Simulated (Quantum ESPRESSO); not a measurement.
# Strain and the band edges of Li2O

Aim: how do the band edges of Li2O move and split under small strains?

Method: DFT PBE, scalar-relativistic, plane waves, PseudoDojo norm-conserving pseudopotentials, table sr-pbe-0.4.1-standard, in Quantum ESPRESSO 7.5.

## Step 1: Starting point

The structure is cubic, space group Fm-3m (No. 225). Conventional cell: a = 4.610 Å, b = 4.610 Å, c = 4.610 Å, α = 90.00°, β = 90.00°, γ = 90.00°. Li has 4 O at 2.00 Å nearest. O has 8 Li at 2.00 Å nearest. Farther neighbours and most contacts between anions are not listed.

As a file:

```cif
data_structure
_symmetry_space_group_name_H-M 'Fm-3m'
_symmetry_Int_Tables_number 225
_cell_length_a 4.6100
_cell_length_b 4.6100
_cell_length_c 4.6100
_cell_angle_alpha 90.000
_cell_angle_beta 90.000
_cell_angle_gamma 90.000
_cell_volume 97.97
loop_
_atom_site_label
_atom_site_type_symbol
_atom_site_symmetry_multiplicity
_atom_site_Wyckoff_symbol
_atom_site_fract_x
_atom_site_fract_y
_atom_site_fract_z
_atom_site_occupancy
Li1 Li 8 c 0.25000 0.75000 0.75000 1
O1 O 4 a 0.00000 0.00000 0.00000 1
```

## Step 2: Ground state

The self-consistent density of the unstrained cell, on which its band runs build.

scf.in reads:

```
&control
   calculation = 'scf'
   prefix = 'x'
   outdir = './tmp'
   pseudo_dir = './pseudo'
   tprnfor = .true.
   tstress = .true.
/
&system
   ibrav = 0
   nat = 3
   ntyp = 2
   ecutwfc = 84.0
   occupations = 'fixed'
   nbnd = 8
/
&electrons
   conv_thr = 1.0d-12
   mixing_beta = 0.7
   electron_maxstep = 100
/
ATOMIC_SPECIES
 Li      6.9400  Li.upf
 O      15.9990  O.upf
CELL_PARAMETERS angstrom
     0.000000000    2.305000000    2.305000000
     2.305000000    0.000000000    2.305000000
     2.305000000    2.305000000    0.000000000
ATOMIC_POSITIONS crystal
 Li     0.250000000   0.250000000   0.250000000
 Li     0.750000000   0.750000000   0.750000000
 O      0.000000000   0.000000000   0.000000000
K_POINTS automatic
 8 8 8 0 0 0
```

On the command line:

```
$ OMP_NUM_THREADS=1 mpirun -n 4 pw.x -nk 4 -in scf.in > scf.out
```

Output:

```text
Program PWSCF v.7.5

     This program is part of the open-source Quantum ESPRESSO suite
     for quantum simulation of materials; please cite
         "P. Giannozzi et al., J. Phys.:Condens. Matter 21 395502 (2009);
         "P. Giannozzi et al., J. Phys.:Condens. Matter 29 465901 (2017);
         "P. Giannozzi et al., J. Chem. Phys. 152 154105 (2020);
     in publications or presentations arising from this work. More details at

     Message from routine setup:
[...]
Total force =     0.000000     Total SCF correction =     0.000000

     Computing stress (Cartesian axis) and pressure

          total   stress  (Ry/bohr**3)                   (kbar)     P=        6.24
   0.00004244   0.00000000   0.00000000            6.24        0.00        0.00
   0.00000000   0.00004244   0.00000000            0.00        6.24        0.00
   0.00000000   0.00000000   0.00004244            0.00        0.00        6.24

     Writing all to output data dir ./tmp/x.save/ :
     XML data file, charge density, pseudopotentials, collected wavefunctions

   JOB DONE.
[key lines of the parts left out:]
!    total energy              =     -62.13902553 Ry
convergence has been achieved in  13 iterations
```

The job ended after 2.6 s (4 MPI ranks of Intel Xeon 6975P-C (Granite Rapids), shared host; peak memory 0.08 GiB).

Numbers from this step:

| Property | Result |
| --- | --- |
| free energy | -845.4445 eV |
| energy per atom | -281.8148 eV |
| volume per atom | 8.164 Å³ |
| pressure | 0.624 GPa |
| gap on the ground-state mesh | 5.019 eV |

At this level the gap is 5.02 eV on the k-mesh of the self-consistent run, which can miss the band edges.

## Step 3: Effective masses

Central differences along 13 directions give the curvature at each extremum. Two step lengths are used, which the caption names.

bands.in reads:

```
&control
  verbosity = 'high'
   calculation = 'bands'
   prefix = 'x'
   outdir = './tmp'
   pseudo_dir = './pseudo'
/
&system
  nbnd = 15
   ibrav = 0
   nat = 3
   ntyp = 2
   ecutwfc = 84.0
   occupations = 'fixed'
/
&electrons
  diago_full_acc = .true.
  diago_thr_init = 1.0d-9
   conv_thr = 1.0d-12
   mixing_beta = 0.7
   electron_maxstep = 100
/
ATOMIC_SPECIES
 Li      6.9400  Li.upf
 O      15.9990  O.upf
CELL_PARAMETERS angstrom
     0.000000000    2.305000000    2.305000000
     2.305000000    0.000000000    2.305000000
     2.305000000    2.305000000    0.000000000
ATOMIC_POSITIONS crystal
 Li     0.250000000   0.250000000   0.250000000
 Li     0.750000000   0.750000000   0.750000000
 O      0.000000000   0.000000000   0.000000000
K_POINTS crystal
 159
   0.000000000 -0.500000000 -0.500000000 1
   0.000000000 -0.485325914 -0.485325914 1
   0.014674086 -0.500000000 -0.485325914 1
   0.014674086 -0.485325914 -0.500000000 1
   0.010376146 -0.489623854 -0.479247709 1
  -0.010376146 -0.489623854 -0.500000000 1
   0.010376146 -0.479247709 -0.489623854 1
  -0.010376146 -0.500000000 -0.489623854 1
      [... 151 more points cut here ...]
```

On the command line:

```
$ OMP_NUM_THREADS=1 mpirun -n 4 pw.x -nk 4 -in bands.in > bands.out
```

Output:

```text
[banner, memory and clock lines left out]
Program PWSCF v.7.5

     Atomic positions and unit cell read from directory:
     ./tmp/x.save/

     Message from routine setup:
     using ibrav=0 with symmetry is DISCOURAGED, use correct ibrav instead

     G-vector sticks info

     bravais-lattice index     =            0
     lattice parameter (alat)  =       6.1601  a.u.
     unit-cell volume          =     165.2873 (a.u.)^3
     number of atoms/cell      =            3
     number of atomic types    =            2
     number of electrons       =        12.00
[...]
-39.9595 -39.8506 -12.2921   1.2452   1.4528   1.4566   7.8747  16.4183
    16.4459  17.6333  18.7021  22.9188  26.3363  26.3970  30.8725

          k =-0.7071 0.0000 0.0208 (  2162 PWs)   bands (ev):

   -39.9595 -39.8506 -12.2921   1.2452   1.4528   1.4566   7.8747  16.4183
    16.4459  17.6333  18.7021  22.9188  26.3363  26.3970  30.8725

     [... levels at further points cut ...]
          k = 0.0090-0.0090-0.0090 (  2109 PWs)   bands (ev):

   -40.0912 -39.7556 -12.5579   2.8362   2.8413   2.8413   8.1729  14.8417
    14.8438  14.8438  21.9136  21.9136  21.9479  24.3381  24.3381

     XML data file, pseudopotentials, collected wavefunctions
```

The job ended after 5.1 s (4 MPI ranks; peak memory 0.09 GiB).

Numbers from this step:

```yaml
gap: 5.019 eV
least_direct_gap_at_the_extrema: 5.326 eV
```

Principal masses from central differences at 0.008 and 0.03 1/Å; none where several bands meet, where no mass tensor could be fitted or where the gap at the point is too small for a parabola; 0.04 and 0.08 1/Å away from Γ, extrapolated to zero step, since the plane-wave count jumps with k. Band extrema:

```csv
band,point,k1,k2,k3,valleys in the zone,degeneracy,E - E_VBM (eV),direct gap there (eV),m1 (m_e),m2 (m_e),m3 (m_e),DOS mass of one valley (m_e),conductivity mass (m_e),non-parabolicity (1/eV)
conduction,X,0,0.5,0.5,3,1,5.019,6.404,0.437,0.437,0.844,0.544,0.52,-
conduction,Γ,0,0,0,1,1,5.326,5.326,0.732,0.732,0.732,0.732,0.732,-
valence,Γ,0,0,0,1,3,0,5.326,-,-,-,-,-,-
```

The refined gap is 5.019 eV, within a few meV of the value on the ground-state mesh. The valence top is threefold here, which spin–orbit coupling would split.

## Step 4: Ground state of the strained cell: uniform, +1 %

Uniform scaling of the cell gives the volume potentials and the stiffness against it.

The cell differs from the one that the last finished run ended in (a 3.260 → 3.292 Å, b 3.260 → 3.292 Å, c 3.260 → 3.292 Å).

scf.in: that of step 2 with these lines changed.

```diff
@@ -17,3 +17,3 @@
 &electrons
-   conv_thr = 1.0d-12
+   conv_thr = 1.0d-10
    mixing_beta = 0.7
@@ -25,5 +25,5 @@
 CELL_PARAMETERS angstrom
-     0.000000000    2.305000000    2.305000000
-     2.305000000    0.000000000    2.305000000
-     2.305000000    2.305000000    0.000000000
+     0.000000000    2.328050000    2.328050000
+     2.328050000    0.000000000    2.328050000
+     2.328050000    2.328050000    0.000000000
 ATOMIC_POSITIONS crystal
```

On the command line:

```
$ OMP_NUM_THREADS=1 mpirun -n 4 pw.x -nk 4 -in scf.in > scf.out
```

Output:

```text
[banner, memory and clock lines left out]
Program PWSCF v.7.5

     Message from routine setup:
     using ibrav=0 with symmetry is DISCOURAGED, use correct ibrav instead

     G-vector sticks info

     bravais-lattice index     =            0
     lattice parameter (alat)  =       6.2217  a.u.
     unit-cell volume          =     170.2956 (a.u.)^3
     number of atoms/cell      =            3
     number of atomic types    =            2
     number of electrons       =        12.00
[...]
atom    3 type  2   force =     0.00000000   -0.00000000    0.00000000

     Total force =     0.000000     Total SCF correction =     0.000000

     Computing stress (Cartesian axis) and pressure

          total   stress  (Ry/bohr**3)                   (kbar)     P=      -16.95
  -0.00011520   0.00000000   0.00000000          -16.95        0.00        0.00
   0.00000000  -0.00011520   0.00000000            0.00      -16.95        0.00
   0.00000000   0.00000000  -0.00011520            0.00        0.00      -16.95

     XML data file, charge density, pseudopotentials, collected wavefunctions
[key lines of the parts left out:]
!    total energy              =     -62.13884602 Ry
convergence has been achieved in  11 iterations
```

The job ended after 2.8 s (4 MPI ranks; peak memory 0.41 GiB).

The run ends at a pressure of -1.69 GPa.

## Step 5: Strained cell: uniform, +1 %

The levels at the band extrema in this cell.

bands.in reads:

```
&control
  verbosity = 'high'
   calculation = 'bands'
   prefix = 'x'
   outdir = './tmp'
   pseudo_dir = './pseudo'
/
&system
  nbnd = 14
   ibrav = 0
   nat = 3
   ntyp = 2
   ecutwfc = 84.0
   occupations = 'fixed'
/
&electrons
  diago_full_acc = .true.
  diago_thr_init = 1.0d-9
   conv_thr = 1.0d-10
   mixing_beta = 0.7
   electron_maxstep = 100
/
ATOMIC_SPECIES
 Li      6.9400  Li.upf
 O      15.9990  O.upf
CELL_PARAMETERS angstrom
     0.000000000    2.328050000    2.328050000
     2.328050000    0.000000000    2.328050000
     2.328050000    2.328050000    0.000000000
ATOMIC_POSITIONS crystal
 Li     0.250000000   0.250000000   0.250000000
 Li     0.750000000   0.750000000   0.750000000
 O      0.000000000   0.000000000   0.000000000
K_POINTS crystal
 5
   0.000000000  0.500000000  0.500000000 1
   0.500000000  0.000000000  0.500000000 1
   0.500000000  0.500000000  0.000000000 1
   0.000000000  0.000000000  0.000000000 1
   0.000000000  0.000000000  0.000000000 1
```

On the command line:

```
$ OMP_NUM_THREADS=1 mpirun -n 4 pw.x -nk 4 -in bands.in > bands.out
```

Output:

```text
[banner, memory and clock lines left out]
Program PWSCF v.7.5

     Atomic positions and unit cell read from directory:
     ./tmp/x.save/

     Message from routine setup:
     using ibrav=0 with symmetry is DISCOURAGED, use correct ibrav instead

     G-vector sticks info

     bravais-lattice index     =            0
     lattice parameter (alat)  =       6.2217  a.u.
     unit-cell volume          =     170.2956 (a.u.)^3
     number of atoms/cell      =            3
     number of atomic types    =            2
     number of electrons       =        12.00
[...]
k = 0.0000 0.0000 0.7071 (  2200 PWs)   bands (ev):

   -40.2307 -40.1312 -12.4470   1.0702   1.3075   1.3075   7.6022  15.9637
    15.9637  17.0479  18.1503  22.2491  25.7777  25.7777

          k = 0.0000 0.0000 0.0000 (  2229 PWs)   bands (ev):

   -40.3498 -40.0444 -12.7109   2.6438   2.6438   2.6438   7.7511  14.4685
    14.4685  14.4685  21.4260  21.4260  21.4260  23.7805

     [... levels at further points cut ...]
          k = 0.0000 0.0000 0.0000 (  2229 PWs)   bands (ev):

   -40.3498 -40.0444 -12.7109   2.6438   2.6438   2.6438   7.7511  14.4685
    14.4685  14.4685  21.4260  21.4260  21.4260  23.7805

     XML data file, pseudopotentials, collected wavefunctions
```

The job ended after 1.4 s (4 MPI ranks; peak memory 0.41 GiB; 4.8 s of CPU time).

From the highest filled level of the list; bands 1 to 6 are filled. Levels at the listed points:

```csv
k1,k2,k3,band 4 (eV),band 5 (eV),band 6 (eV),band 7 (eV),band 8 (eV),band 9 (eV)
0,0.5,0.5,-1.574,-1.336,-1.336,4.958,13.32,13.32
0.5,0,0.5,-1.574,-1.336,-1.336,4.958,13.32,13.32
0.5,0.5,0,-1.574,-1.336,-1.336,4.958,13.32,13.32
0,0,0,0,0,0,5.107,11.82,11.82
0,0,0,0,0,0,5.107,11.82,11.82
```

## Step 6: Ground state of the strained cell: uniform, -1 %

The same strain reversed: the difference of the two runs gives the linear term.

The cell differs from the one that the last finished run ended in (a 3.292 → 3.227 Å, b 3.292 → 3.227 Å, c 3.292 → 3.227 Å).

scf.in: that of step 4 with these lines changed.

```diff
@@ -25,5 +25,5 @@
 CELL_PARAMETERS angstrom
-     0.000000000    2.328050000    2.328050000
-     2.328050000    0.000000000    2.328050000
-     2.328050000    2.328050000    0.000000000
+     0.000000000    2.281950000    2.281950000
+     2.281950000    0.000000000    2.281950000
+     2.281950000    2.281950000    0.000000000
 ATOMIC_POSITIONS crystal
```

On the command line:

```
$ OMP_NUM_THREADS=1 mpirun -n 4 pw.x -nk 4 -in scf.in > scf.out
```

Output:

```text
[banner, memory and clock lines left out]
Program PWSCF v.7.5

     Message from routine setup:
     using ibrav=0 with symmetry is DISCOURAGED, use correct ibrav instead

     G-vector sticks info

     bravais-lattice index     =            0
     lattice parameter (alat)  =       6.0985  a.u.
     unit-cell volume          =     160.3781 (a.u.)^3
     number of atoms/cell      =            3
     number of atomic types    =            2
     number of electrons       =        12.00
[...]
atom    3 type  2   force =     0.00000000    0.00000000    0.00000000

     Total force =     0.000000     Total SCF correction =     0.000000

     Computing stress (Cartesian axis) and pressure

          total   stress  (Ry/bohr**3)                   (kbar)     P=       32.55
   0.00022129  -0.00000000  -0.00000000           32.55       -0.00       -0.00
  -0.00000000   0.00022129  -0.00000000           -0.00       32.55       -0.00
  -0.00000000  -0.00000000   0.00022129           -0.00       -0.00       32.55

     XML data file, charge density, pseudopotentials, collected wavefunctions
[key lines of the parts left out:]
!    total energy              =     -62.13837784 Ry
convergence has been achieved in  10 iterations
```

Elapsed: 2.2 s, on 4 MPI ranks; peak memory 0.41 GiB; 8.3 s of CPU time.

The run ends at a pressure of 3.26 GPa.

## Step 7: Strained cell: uniform, -1 %

bands.in: that of step 5 with these lines changed.

```diff
@@ -26,5 +26,5 @@
 CELL_PARAMETERS angstrom
-     0.000000000    2.328050000    2.328050000
-     2.328050000    0.000000000    2.328050000
-     2.328050000    2.328050000    0.000000000
+     0.000000000    2.281950000    2.281950000
+     2.281950000    0.000000000    2.281950000
+     2.281950000    2.281950000    0.000000000
 ATOMIC_POSITIONS crystal
```

On the command line:

```
$ OMP_NUM_THREADS=1 mpirun -n 4 pw.x -nk 4 -in bands.in > bands.out
```

Output:

```text
[banner, memory and clock lines left out]
Program PWSCF v.7.5

     Atomic positions and unit cell read from directory:
     ./tmp/x.save/

     Message from routine setup:
     using ibrav=0 with symmetry is DISCOURAGED, use correct ibrav instead

     G-vector sticks info

     bravais-lattice index     =            0
     lattice parameter (alat)  =       6.0985  a.u.
     unit-cell volume          =     160.3781 (a.u.)^3
     number of atoms/cell      =            3
     number of atomic types    =            2
     number of electrons       =        12.00
[...]
k = 0.0000 0.0000 0.7071 (  2100 PWs)   bands (ev):

   -39.6821 -39.5620 -12.1307   1.4287   1.6133   1.6133   8.1284  16.9406
    16.9406  18.2465  19.2561  23.5672  27.0256  27.0256

          k = 0.0000 0.0000 0.0000 (  2085 PWs)   bands (ev):

   -39.8279 -39.4584 -12.3972   3.0494   3.0494   3.0494   8.6031  15.2256
    15.2256  15.2256  22.4748  22.4748  22.4748  24.8385

     [... levels at further points cut ...]
          k = 0.0000 0.0000 0.0000 (  2085 PWs)   bands (ev):

   -39.8279 -39.4584 -12.3972   3.0494   3.0494   3.0494   8.6031  15.2256
    15.2256  15.2256  22.4748  22.4748  22.4748  24.8385

     XML data file, pseudopotentials, collected wavefunctions
```

The job ended after 1.3 s (4 MPI ranks; peak memory 0.41 GiB; 4.4 s of CPU time).

From the highest filled level of the list; bands 1 to 6 are filled. Levels at the listed points:

```csv
k1,k2,k3,band 4 (eV),band 5 (eV),band 6 (eV),band 7 (eV),band 8 (eV),band 9 (eV)
0,0.5,0.5,-1.621,-1.436,-1.436,5.079,13.89,13.89
0.5,0,0.5,-1.621,-1.436,-1.436,5.079,13.89,13.89
0.5,0.5,0,-1.621,-1.436,-1.436,5.079,13.89,13.89
0,0,0,0,0,0,5.554,12.18,12.18
0,0,0,0,0,0,5.554,12.18,12.18
```

## Step 8: Ground state of the strained cell: along z, +1 %

A stretch along z lowers the symmetry: it can split degenerate edges and shift valleys on the z axis against those on x and y.

The cell differs from the one that the last finished run ended in (a 3.227 → 3.276 Å, b 3.227 → 3.276 Å, c 3.227 → 3.260 Å, γ 60.0 → 59.7°).

scf.in: that of step 6 with these lines changed.

```diff
@@ -25,5 +25,5 @@
 CELL_PARAMETERS angstrom
-     0.000000000    2.281950000    2.281950000
-     2.281950000    0.000000000    2.281950000
-     2.281950000    2.281950000    0.000000000
+     0.000000000    2.305000000    2.328050000
+     2.305000000    0.000000000    2.328050000
+     2.305000000    2.305000000    0.000000000
 ATOMIC_POSITIONS crystal
```

On the command line:

```
$ OMP_NUM_THREADS=1 mpirun -n 4 pw.x -nk 4 -in scf.in > scf.out
```

Output:

```text
[banner, memory and clock lines left out]
Program PWSCF v.7.5

     Message from routine setup:
     using ibrav=0 with symmetry is DISCOURAGED, use correct ibrav instead

     G-vector sticks info

     bravais-lattice index     =            0
     lattice parameter (alat)  =       6.1909  a.u.
     unit-cell volume          =     166.9401 (a.u.)^3
     number of atoms/cell      =            3
     number of atomic types    =            2
     number of electrons       =        12.00
[...]
atom    3 type  2   force =     0.00000000    0.00000000    0.00000000

     Total force =     0.000000     Total SCF correction =     0.000000

     Computing stress (Cartesian axis) and pressure

          total   stress  (Ry/bohr**3)                   (kbar)     P=       -1.78
   0.00002984  -0.00000000   0.00000000            4.39       -0.00        0.00
  -0.00000000   0.00002984   0.00000000           -0.00        4.39        0.00
   0.00000000   0.00000000  -0.00009604            0.00        0.00      -14.13

     XML data file, charge density, pseudopotentials, collected wavefunctions
[key lines of the parts left out:]
!    total energy              =     -62.13898531 Ry
convergence has been achieved in  10 iterations
```

Elapsed: 3.6 s, on 4 MPI ranks; peak memory 0.41 GiB; 14 s of CPU time.

The run ends at a pressure of -0.18 GPa.

## Step 9: Strained cell: along z, +1 %

bands.in: that of step 7 with these lines changed.

```diff
@@ -26,5 +26,5 @@
 CELL_PARAMETERS angstrom
-     0.000000000    2.281950000    2.281950000
-     2.281950000    0.000000000    2.281950000
-     2.281950000    2.281950000    0.000000000
+     0.000000000    2.305000000    2.328050000
+     2.305000000    0.000000000    2.328050000
+     2.305000000    2.305000000    0.000000000
 ATOMIC_POSITIONS crystal
```

On the command line:

```
$ OMP_NUM_THREADS=1 mpirun -n 4 pw.x -nk 4 -in bands.in > bands.out
```

Output:

```text
[banner, memory and clock lines left out]
Program PWSCF v.7.5

     Atomic positions and unit cell read from directory:
     ./tmp/x.save/

     Message from routine setup:
     using ibrav=0 with symmetry is DISCOURAGED, use correct ibrav instead

     G-vector sticks info

     bravais-lattice index     =            0
     lattice parameter (alat)  =       6.1909  a.u.
     unit-cell volume          =     166.9401 (a.u.)^3
     number of atoms/cell      =            3
     number of atomic types    =            2
     number of electrons       =        12.00
[...]
k = 0.0000 0.0000 0.7036 (  2180 PWs)   bands (ev):

   -40.0573 -39.9396 -12.3553   1.1668   1.4418   1.4418   7.7944  16.3094
    16.3094  17.3225  18.5561  22.7186  26.2453  26.2453

          k = 0.0000 0.0000 0.0000 (  2141 PWs)   bands (ev):

   -40.1786 -39.8530 -12.6096   2.7550   2.7858   2.7858   8.0280  14.6855
    14.6855  14.7790  21.5474  21.8814  21.8814  23.9648

     [... levels at further points cut ...]
          k = 0.0000 0.0000 0.0000 (  2141 PWs)   bands (ev):

   -40.1786 -39.8530 -12.6096   2.7550   2.7858   2.7858   8.0280  14.6855
    14.6855  14.7790  21.5474  21.8814  21.8814  23.9648

     XML data file, pseudopotentials, collected wavefunctions
```

Run time: 1.4 s. Hardware: 4 MPI ranks; peak memory 0.41 GiB.

From the highest filled level of the list; bands 1 to 6 are filled. Levels at the listed points:

```csv
k1,k2,k3,band 4 (eV),band 5 (eV),band 6 (eV),band 7 (eV),band 8 (eV),band 9 (eV)
0,0.5,0.5,-1.59,-1.399,-1.393,4.978,13.38,13.59
0.5,0,0.5,-1.59,-1.399,-1.393,4.978,13.38,13.59
0.5,0.5,0,-1.619,-1.344,-1.344,5.009,13.52,13.52
0,0,0,-0.0308,0,0,5.242,11.9,11.9
0,0,0,-0.0308,0,0,5.242,11.9,11.9
```

(Part 1 of 2 ends here.)

[Launcher and loader lines and one remark on files are left out of these logs.]

[Logs are printed without paths, hosts, clocks, repeated set-up lines and the standing remarks that a program may print on its own settings, such as how far it seeks lower states.]

[Hosts, paths, dates, database ids (printed as entryN), source tags and the programs' standing remarks are cut or masked in the printed files.]
